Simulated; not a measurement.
**GaAs (F-43m): the G0W0 gap against the k mesh**

Wanted: mesh convergence of the gap correction in GaAs (F-43m).

Calculated with an electronic-structure code; G0W0 on PBE, plane waves, PAW; PAW set soft_1.

This is a report of a sequence of runs, with most program output left out.

## Step 1: The structure

The structure is cubic, space group F-43m (No. 216). The conventional cell has a = 5.654 Å, b = 5.654 Å, c = 5.654 Å, α = 90.00°, β = 90.00°, γ = 90.00°. Nearest to Ga lie 4 As at 2.45 Å. Nearest to As lie 4 Ga at 2.45 Å. Farther neighbours are not listed.

The cell and positions come from the Crystallography Open Database and are kept as given unless a step says otherwise.

## Step 2: The 4×4×4 mesh

G0W0 replaces the xc potential by the self-energy, built once from these orbitals. Only a window of levels is corrected, while the sums run over the empty bands that the input names. This step takes PAW set soft_1 files.

Contents of input.yaml:

```yaml
crystal:
  lattice:
    - [0.0, 2.82685, 2.82685]
    - [2.82685, 0.0, 2.82685]
    - [2.82685, 2.82685, 0.0]
  atoms:
    - { symbol: Ga, position: [0.0, 0.0, 0.0] }
    - { symbol: As, position: [0.25, 0.25, 0.25] }
kpoints:
  mp_grid: { grid: [4, 4, 4] }
hamiltonian:
  xc: pbe
  pseudopotentials: { kind: paw, paw: { folder: soft_1 } }
scf:
  occupations: { method: fixed }
gw:
  n_empty_bands: 102
  ecut_chi: 100
  qp_bands: [v2, c2]
  qp_kpoints: band_edges
  screening: { model: contour_deformation }
```

Started as:

```
dft run input.yaml --threads 3 --pin off --max-ram 92160MiB --backend cuda --events-out ev --progress --plain --runs-dir out --devices 1 --max-vram 13GiB
```

Wall time 12 s (1 × NVIDIA H100 80GB HBM3 (shared by 6 runs) with 3 threads of AMD EPYC 7R13 (Zen 3), shared host); peak memory 1.1 GiB; 9.3 s of CPU time.

This step gave:

```
bands summed                                 : 116
RPA ε∞ on this mesh (eigenvalues)            : 140.2, 140.2, 140.2
plane waves in the screening matrix          : 113
q-points in the mesh                         : 64
G0W0 gap on the mesh                         : 1.327 eV
k of the valence top                         : 0, 0, 0
k of the conduction bottom                   : 0, 0, 0
starting gap on the mesh                     : 0.5070 eV
Z at the valence top                         : 0.7576
Z at the conduction bottom                   : 0.7665
least direct G0W0 gap on the computed points : 1.327 eV
```

The gap on the mesh goes from 0.51 eV to 1.33 eV, a correction of +0.82 eV. Between the two edge states, bare exchange in place of the xc potential would open the gap by 6.27 eV, and correlation takes back 5.45 eV.

## Step 3: The 6×6×6 mesh

Only the mesh changes. It samples the long-range screening, which converges on its own terms.

Changes to input.yaml since step 2:

```diff
@@ -9,3 +9,3 @@
 kpoints:
-  mp_grid: { grid: [4, 4, 4] }
+  mp_grid: { grid: [6, 6, 6] }
 hamiltonian:
```

It took 19 s on 1 × NVIDIA H100 80GB HBM3 (shared by 6 runs) with 3 threads; peak memory 1.1 GiB.

Numbers from this step:

```
bands summed                                 : 116
RPA ε∞ on this mesh (eigenvalues)            : 50.08, 50.08, 50.08
plane waves in the screening matrix          : 113
q-points in the mesh                         : 216
G0W0 gap on the mesh                         : 1.311 eV
k of the valence top                         : 0, 0, 0
k of the conduction bottom                   : 0, 0, 0
starting gap on the mesh                     : 0.5160 eV
Z at the valence top                         : 0.7493
Z at the conduction bottom                   : 0.7606
least direct G0W0 gap on the computed points : 1.311 eV
```

Against the run with 4×4×4 mesh, 102 empty bands, screening to 100 eV, PAW set soft_1 files, the gap moves by −0.016 eV.

## Step 4: The 8×8×8 mesh

Changes to input.yaml since step 3:

```diff
@@ -9,3 +9,3 @@
 kpoints:
-  mp_grid: { grid: [6, 6, 6] }
+  mp_grid: { grid: [8, 8, 8] }
 hamiltonian:
```

Wall time 37 s (1 × NVIDIA H100 80GB HBM3 (shared by 6 runs) with 3 threads); peak memory 1.2 GiB.

Numbers from this step:

- bands summed: 116
- RPA ε∞ on this mesh (eigenvalues): 28.03, 28.03, 28.03
- plane waves in the screening matrix: 113
- G0W0 gap on the mesh: 1.320 eV
- k of the valence top: 0, 0, 0
- k of the conduction bottom: 0, 0, 0
- starting gap on the mesh: 0.5181 eV
- least direct G0W0 gap on the computed points: 1.320 eV

Against the run with 6×6×6 mesh, 102 empty bands, screening to 100 eV, PAW set soft_1 files, the gap moves by +0.009 eV.

## Step 5: The 10×10×10 mesh

Changes to input.yaml since step 4:

```diff
@@ -9,3 +9,3 @@
 kpoints:
-  mp_grid: { grid: [8, 8, 8] }
+  mp_grid: { grid: [10, 10, 10] }
 hamiltonian:
```

Wall time 88 s (1 × NVIDIA H100 80GB HBM3 (shared by 6 runs) with 3 threads); peak memory 1.3 GiB.

This step gave:

```yaml
bands_summed: 116
rpa_eps_infinity_on_this_mesh_eigenvalues: 20.21, 20.21, 20.21
plane_waves_in_the_screening_matrix: 113
g0w0_gap_on_the_mesh: 1.336 eV
k_of_the_valence_top: 0, 0, 0
k_of_the_conduction_bottom: 0, 0, 0
starting_gap_on_the_mesh: 0.5186 eV
least_direct_g0w0_gap_on_the_computed_points: 1.336 eV
```

Against the run with 8×8×8 mesh, 102 empty bands, screening to 100 eV, PAW set soft_1 files, the gap moves by +0.016 eV.

## Step 6: The meshes together

Times are wall times on 1 × NVIDIA H100 80GB HBM3 (shared by 6 runs) with 3 threads of AMD EPYC 7R13 (Zen 3), shared host, good to a factor of about two.

```tsv
mesh	points	irreducible	start (eV)	G0W0 (eV)	shift (eV)	RPA ε∞ (mean)	time
4×4×4	64	8	0.507	1.327	+0.820	140.23	12 s
6×6×6	216	16	0.516	1.311	+0.795	50.08	19 s
8×8×8	512	29	0.518	1.320	+0.802	28.03	37 s
10×10×10	1000	47	0.519	1.336	+0.817	20.21	88 s
```

## Step 7: Outcome

* 4×4×4: 1.327 eV (shift +0.820)
* 6×6×6: 1.311 eV (shift +0.795)
* 8×8×8: 1.320 eV (shift +0.802)
* 10×10×10: 1.336 eV (shift +0.817)
* settings: PBE start, 102 empty bands, 100 eV

In words: The shift is +0.82 eV on 4×4×4 and +0.82 eV on 10×10×10; the last step moves it by +0.015 eV. The RPA ε∞ (mean) ranges from 20.21 to 140.23 and ends at 20.21; the coarsest mesh overstates it. From 64 to 1000 points the time grows 7.3-fold. Bands and cutoff are modest here, so the values stand off the basis limit. The many-body steps are scalar-relativistic: spin-orbit coupling is not in them. The program marks a band-edge row as in doubt, so the gap is less sure than its digits.

[Paths, hosts, dates, memory and timing lines, banners, echoed tables and standing remarks are left out of the program output.]

[Logs are printed without paths, hosts, clocks, repeated set-up lines and the standing remarks that a program may print on its own settings, such as how far it seeks lower states.]

[Runs of the session that timed out or met a known fault of the program may be left out.]

[Cells called generated may have been cut or substituted from an entry of the Crystallography Open Database or the Materials Project.]

[Hosts, paths, dates, database ids (printed as entryN), source tags and the programs' standing remarks are cut or masked in the printed files.]
